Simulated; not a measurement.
# Charge state +1 of B_i (void) in SiC (F-43m), part 2 of 2

Wanted: the geometry of B_i (void) at charge +1 in SiC (F-43m), and the states that it brings. We take a cell of 54 host atoms with 1 B put in.

Plane-wave PAW DFT, r2SCAN; relaxation and single points of a defect supercell at fixed charge in a uniform background.

So far. Step 2 (Geometry, r2SCAN): Among the atoms that came to bonding distance: C2–B55 1.70 Å (from 2.18); C12–B55 1.70 Å (from 2.18); C24–B55 1.70 Å (from 2.18).

## (3) Single point on the relaxed structure

Level of this step: plane-wave PAW DFT, r2SCAN; single point of a charged defect supercell on the structure relaxed with r2SCAN; PAW set soft_1.

This run also reports how far each state near the gap is spread.

qp1.point/input.yaml reads:

```yaml
crystal:
  checkpoint: "../qp1.relax.run"
  host: checkpoint
total_charge: 1
basis:
  ecutwfc: 500
  xc_grid: 2
hamiltonian:
  xc: r2scan
  pseudopotentials: { kind: paw, paw: { folder: soft_1 } }
kpoints:
  mp_grid: { grid: [2, 2, 2], shift: [0.5, 0.5, 0.5] }
scf:
  occupations: { method: fixed }
  max_iter: 60
output:
  forces: true
  eigenvalues: true
  charged_corrections:
    epsilon: 7.06
    static_epsilon: 10.43
    defect_position: [0.25, 0.25, 0.916667]
  eigenstates: { localisation: true }
  populations: true
  band_densities: [{ bands: [v1, v1] }, { bands: [c1, c1] }]
  write_density: true
  write_potential: true
  volumetric_format: npy
checkpoint:
  read: "../qp1.relax.run"
  write: "../qp1.point.run"
  compress: false
  write_wavefunctions: false
  write_every: 100000
```

Launch:

```
dft run input.yaml --threads 4 --pin off --max-ram 7536MiB --backend cpu --events-out ev --progress --plain --runs-dir out
```

Numbers of over 12 decimals in the logs are rounded to 6 here.

What it wrote:

```text
[...]
Warning: the atoms were moved onto the symmetric positions of the space group found under crystal.symmetry.tolerance 1.0e-5 (fractional; [...]
Warning: checkpoint.read: the run can stay near the saved state's solution: 43 site(s) moved relative to the saved geometry (max |Δs| = 6.406e-6 fractional); [...]
crystal.checkpoint: the structure is that of <dir>, a `relax` run, at its step 10: its result, under r2scan at a charge of 1 e; 55 atoms read, 0 with a starting moment; crystal.structure_sha256 for this input is
[...]
Crystal: 55 atoms, lattice volume = 558.142 Å³
Basis set: ecut = 500 eV, 14163 PW (Γ), exchange–correlation on 144×144×144 points (8 copies of the dense FFT grid, shifted against one another)
Bands: 164, of which v1, the nominal top of the filled ones, is band 109 counted from 1 (108 counted from 0)
Symmetry: 2 space group operations
[...]
k-points: 3 of 8 (time reversal used)
[...]
SCF iter   1: F=—  HF=-24227.402311 eV  |F-HF|=—  |Δ(HF+E_count)|=         —  Δρ=1.45e-6  dr2=1.19e-8  dr2_τ=1.13e-7  ethr=1.08e-7  ⟨swp⟩=4.0  Hψ=3256  notcnv=0  defer=159
eigensolver tolerance schedule: the retry pair's looser diagonalisation over-reported the residual by 19837.14 of it (diagonalisation noise at 2.23 of the residual, at the tolerance the schedule requests for it); [...]
[...]
SCF iter   2: F=—  HF=-24227.402083 eV  |F-HF|=—  |Δ(HF+E_count)|=   2.28e-4  Δρ=9.10e-7  dr2=4.66e-9  dr2_τ=2.78e-10  ethr=5.44e-12  ⟨swp⟩=19.7  Hψ=5453  notcnv=0
SCF iter   3: F=-24227.402083 eV  HF=-24227.402083 eV  |F-HF|=6.33e-10  |Δ(HF+E_count)|=  8.95e-10  Δρ=4.84e-7  dr2=1.28e-9  dr2_τ=3.20e-11  ethr=2.14e-12  ⟨swp⟩=6.0  Hψ=2409  notcnv=0
SCF 1 converged in 3 iterations: F = -24227.402083 eV  dr2 = 1.28e-9
[...]
SCF converged after 3 iterations
Free energy (F): -24227.402083 eV
[...]
Internal energy: -24227.402083 eV  (E = F + TS)
E sigma→0 (E₀):  -24227.402083 eV
Fermi energy:    10.978166 eV
[...]
--- Forces (eV/Å), atoms counted from 1 ---
  atom   1  Si     0.00424163     0.00388700     0.01556586
  atom   2  C     -0.00066843    -0.00002743    -0.01096564
  [... 4 atoms left out ...]
  atom   7  Si    -0.00782863    -0.00209133    -0.00135244
  atom   8  C      0.00716015     0.00122427     0.00159228
  [... 3 atoms left out ...]
  atom  12  C      0.00038084    -0.01214386     0.00038084
  [... 6 atoms left out ...]
  atom  19  Si    -0.00086690    -0.00718468    -0.00086690
  [... 4 atoms left out ...]
  atom  24  C     -0.01096564    -0.00002743    -0.00066843
  atom  25  Si    -0.00501954    -0.00434962    -0.00501954
  [... 3 atoms left out ...]
  atom  29  Si    -0.00135244    -0.00209133    -0.00782863
  atom  30  C      0.00159228     0.00122427     0.00716015
  [... 24 atoms left out ...]
  atom  55  B     -0.00613934    -0.00741233    -0.00613934
  max |Σ_I F_I| component: 4.94e-3 eV/Å
--- Charged-cell corrections in eV (Makov–Payne, q = +1.000 e, ε = 7.060 of the electrons, 10.430 with the ions) ---
[...]
E_corr1          = +0.357746  (monopole, q²α_M/2εL)
  F Makov-Payne    = n/a  (the rows are of the electrons' constant alone; dft place-levels tells what screens the charge)
[...]
--- Band table (eV) ---
[...]
[... further k-points left out ...]
--- Löwdin populations: 55 sites ---
  site symbol       q [e]
     0     Si      2.9340
     1      C      4.7916
  [... 4 atoms left out ...]
     6     Si      2.8261
     7      C      4.9696
  [... 3 atoms left out ...]
    11      C      4.7915
  [... 6 atoms left out ...]
    18     Si      2.8261
  [... 4 atoms left out ...]
    23      C      4.7916
    24     Si      2.9087
  [... 3 atoms left out ...]
    28     Si      2.8261
    29      C      4.9696
  [... 24 atoms left out ...]
    54      B      3.2738
  spilling = 0.010679 (of n_electrons = 218.000000)
--- Band densities, each state counted as filled ---
  window                                       electrons  max residual (eV)  cut levels
  bands: [v1, v1]                               2.000000             3.2e-9           0
  bands: [c1, c1]                               2.000000             6.8e-5           1
```

Run time: 36 s. Hardware: 4 threads of Arm Neoverse V1, shared host; peak memory 2 GiB.

Reading the cycles: dr2 is the Hartree energy of the density residual (eV), the measure of convergence; HF is the Harris–Foulkes estimate of the energy, which meets the free energy F at convergence.

States next to the filling edge at the first k-point, on the run's own zero (eigenstates.tsv). The participation number counts the atoms that a state is spread over, of 55; bands count from 0.

| spin | band | energy (eV) | occupation | participation | largest share on | share |
| --- | --- | --- | --- | --- | --- | --- |
| both | 103 | 8.688 | 2.00 | 34.6 | C52 | 0.07 |
| both | 104 | 8.835 | 2.00 | 40.5 | C46 | 0.04 |
| both | 105 | 8.835 | 2.00 | 40.5 | C40 | 0.04 |
| both | 106 | 9.372 | 2.00 | 36.7 | C52 | 0.05 |
| both | 107 | 9.372 | 2.00 | 36.7 | C52 | 0.05 |
| both | 108 | 10.978 | 2.00 | 8.9 | B55 | 0.31 |
| both | 109 | 12.220 | 0.00 | 48.7 | Si7 | 0.04 |
| both | 110 | 12.220 | 0.00 | 48.7 | Si19 | 0.04 |
| both | 111 | 12.246 | 0.00 | 18.6 | B55 | 0.15 |
| both | 112 | 12.890 | 0.00 | 44.8 | Si33 | 0.04 |
| both | 113 | 12.895 | 0.00 | 39.2 | Si7 | 0.05 |

Under r2SCAN at the first k-point of a 2×2×2 shifted mesh, the highest filled state is spread over 9 of 55 atoms, and the lowest empty one, 1.24 eV above it, is spread over 49 of 55 atoms.

Löwdin populations of the atoms near the centre, and their excess over far atoms of the same element, which can also hold differences between inequivalent host sites (the log counts sites from 0):

| atom | distance from the centre (Å) | electrons | excess |
| --- | --- | --- | --- |
| B55 | 1.06 | 3.274 | - |
| Si25 | 1.85 | 2.909 | -0.025 |
| Si7 | 1.96 | 2.826 | -0.107 |
| Si29 | 1.96 | 2.826 | -0.107 |
| Si19 | 1.97 | 2.826 | -0.107 |
| C12 | 2.11 | 4.792 | -0.172 |
| C2 | 2.12 | 4.792 | -0.172 |
| C24 | 2.13 | 4.792 | -0.172 |

Smooth density of the highest filled band in the ac plane at fractional y = 0.250, through the centre, with atoms of B within 0.45 Å of it.

Values in Å⁻³, 13 rows by 16 columns, each cell a mean:
```
0.01 0.01 0.12 0.19 0.09 0.02 0.00 0.00 0.00 0.00 0.00 0.00 0.00 0.00 0.00 0.00
0.01 0.02 0.05 0.29 0.22 0.06 0.01 0.00 0.00 0.00 0.00 0.00 0.00 0.00 0.00 0.00
0.00 0.01 0.04 0.04 0.09 0.06 0.01 0.00 0.00 0.00 0.00 0.00 0.00 0.00 0.00 0.00
0.00 0.00 0.01 0.01 0.01 0.01 0.00 0.00 0.00 0.00 0.00 0.00 0.00 0.00 0.00 0.00
0.00 0.00 0.00 0.00 0.00 0.01 0.01 0.01 0.01 0.00 0.00 0.00 0.00 0.00 0.00 0.00
0.00 0.00 0.00 0.00 0.00 0.00 0.00 0.00 0.00 0.00 0.00 0.00 0.00 0.00 0.00 0.00
0.00 0.00 0.00 0.00 0.00 0.00 0.00 0.00 0.00 0.00 0.00 0.00 0.00 0.00 0.00 0.00
0.00 0.00 0.00 0.00 0.00 0.00 0.00 0.00 0.00 0.00 0.00 0.00 0.00 0.00 0.00 0.00
0.00 0.00 0.00 0.00 0.00 0.00 0.00 0.00 0.00 0.00 0.00 0.00 0.00 0.00 0.00 0.00
0.00 0.00 0.00 0.00 0.00 0.00 0.00 0.00 0.00 0.00 0.00 0.00 0.00 0.00 0.00 0.00
0.00 0.00 0.00 0.00 0.00 0.00 0.00 0.00 0.00 0.00 0.00 0.00 0.00 0.00 0.00 0.01
0.01 0.00 0.00 0.00 0.00 0.00 0.00 0.00 0.00 0.00 0.00 0.00 0.00 0.00 0.00 0.01
0.00 0.01 0.03 0.03 0.01 0.00 0.01 0.00 0.00 0.00 0.00 0.00 0.00 0.00 0.00 0.00
```
Columns run along a (9.2 Å), rows up along c (9.2 Å). Atoms in or near the plane, at fractional coordinates: B at (0.20, 0.87).

Smooth density of the lowest empty band in the ac plane at fractional y = 0.250, through the centre, with atoms of B within 0.45 Å of it.

Ten steps, logarithmic in the rise over the least value, from '0' (0.000 Å⁻³) to '9' (0.052 Å⁻³), each cell a mean:
```
54467765334555555433445555
55558986533455555433345555
56777998642345555432234555
55788798752123455431113455
54689767653001345531001355
43357765543221234431111234
33345665433444444322333343
32455555533566555423455555
54455555543567666543555566
54345555544467766543455666
54224555543356666542235565
53112345543234566542023555
53100234432002355531002345
43100123321111234430001234
22222233311333444321223333
32444444422455555533445555
53455555433455666654556666
54345555542355666653456666
54234555542234566543246676
64213455542113455542135677
65201355542001345542013566
54210235542101234431012345
22333223443333333221233443
33455543334554444322344554
```
Columns run along a (9.2 Å), rows up along c (9.2 Å). Atoms in or near the plane, at fractional coordinates: B at (0.20, 0.87).

Valence density in the ac plane at fractional y = 0.250, through the centre, with atoms of B within 0.45 Å of it. It is the smooth field of the valence electrons, not physical close to the nuclei.

Values in e/Å³, 13 rows by 16 columns, each cell a mean:
```
0.30 0.53 0.56 0.38 0.22 0.25 0.33 0.24 0.11 0.08 0.18 0.32 0.30 0.14 0.07 0.11
0.15 0.39 0.69 0.74 0.45 0.20 0.17 0.17 0.12 0.09 0.10 0.15 0.18 0.14 0.09 0.08
0.23 0.27 0.49 0.63 0.61 0.37 0.20 0.15 0.15 0.20 0.25 0.22 0.17 0.16 0.19 0.23
0.46 0.34 0.22 0.25 0.40 0.52 0.40 0.22 0.15 0.22 0.41 0.46 0.28 0.16 0.19 0.36
0.38 0.37 0.19 0.09 0.13 0.29 0.40 0.27 0.13 0.12 0.25 0.41 0.33 0.15 0.10 0.21
0.16 0.23 0.17 0.09 0.07 0.11 0.19 0.20 0.12 0.08 0.10 0.18 0.21 0.14 0.08 0.09
0.18 0.17 0.16 0.15 0.16 0.17 0.16 0.15 0.15 0.16 0.18 0.17 0.16 0.15 0.15 0.18
0.41 0.29 0.17 0.17 0.30 0.41 0.34 0.19 0.15 0.24 0.39 0.39 0.24 0.15 0.20 0.35
0.45 0.41 0.20 0.11 0.20 0.40 0.45 0.26 0.12 0.14 0.33 0.47 0.34 0.15 0.12 0.25
0.21 0.27 0.18 0.08 0.08 0.17 0.27 0.22 0.11 0.07 0.12 0.24 0.26 0.15 0.08 0.10
0.14 0.15 0.15 0.12 0.12 0.13 0.15 0.16 0.13 0.12 0.12 0.14 0.16 0.14 0.13 0.14
0.32 0.21 0.15 0.17 0.26 0.33 0.26 0.17 0.16 0.24 0.33 0.30 0.19 0.15 0.20 0.31
0.50 0.43 0.23 0.16 0.25 0.43 0.44 0.24 0.13 0.20 0.39 0.49 0.32 0.14 0.13 0.29
```
Columns run along a (9.2 Å), rows up along c (9.2 Å). Atoms in or near the plane, at fractional coordinates: B at (0.20, 0.87).

From the caveats of place-levels on the r2SCAN run of this state at a 2×2×2 shifted mesh, each cut to its opening words:

- charge +1: it parts from the run at its places by a charge that spreads by about 2.6 Å along one vector (1.3 Å or more is wide), by its potential at epsilon 7.06, taken [...]
- charge +1: the far atoms show a dipole or second moment of the defect's charge, for which the correction takes or leaves out 0.327 eV: further moments aren't read, and [...]

## (4) Results

| Item | Value |
| --- | --- |
| charge | +1 |
| total moment | none, the run has no spin polarisation |
| energy gained in the first finished relaxation of this state as set up | 4.38 eV, from the start as set up |
| largest displacement from the places given at the start | 1.06 Å |
| neighbours of B55 | C 1.70, C 1.70, C 1.70, Si 1.98, Si 1.98, Si 1.98 Å |
| highest filled state at the first k-point | spread over 9 of 55 atoms |
| lowest empty state at the first k-point | 1.24 eV above it, spread over 49 of 55 atoms |

In words: At charge +1 the cell relaxes by 4.38 eV from its start (a figure that depends in part on that start) in its first finished relaxation; after the last one (r2SCAN) atoms stand up to 1.06 Å from the places given at the start; at the first k-point the highest filled state is spread over 9 of 55 atoms and the lowest empty one lies 1.24 eV above it. place-levels (r2SCAN) holds charge +1 at 0 μB (lowest) and 2 μB (0.57 eV over the lowest), and puts (+2/+1) at -0.48 eV and (+1/0) at 1.71 eV (with band filling) above the valence top, with a gap of 1.71 eV. The energy fell by 4.380 eV from the randomly displaced start; against the sites as typed, B55 ends farthest off, by 1.06 Å, once the mean shift is taken out. B55 ends 1.06 Å from where it was put, so the defect's name tells the start alone. Against a neutral run at the same places, place-levels reads the difference in charge as wide (2.64 Å where it is widest against the cell, wide from 1.31 Å); the carrier so read can be that of either run. Limits: r2SCAN makes the gap too small and tends to spread out bound carriers.

[Logs are printed without paths, hosts, clocks, repeated set-up lines and the standing remarks that a program may print on its own settings, such as how far it seeks lower states.]

[Hosts, paths, dates, database ids (printed as entryN), source tags and the programs' standing remarks are cut or masked in the printed files.]

[A defect's name tells the site on which it was built; relaxed atoms can leave that site.]

[For some hosts the program warned that the k-mesh of the response run may be too coarse for force constants and the static dielectric constant; such warnings are not shown here.]
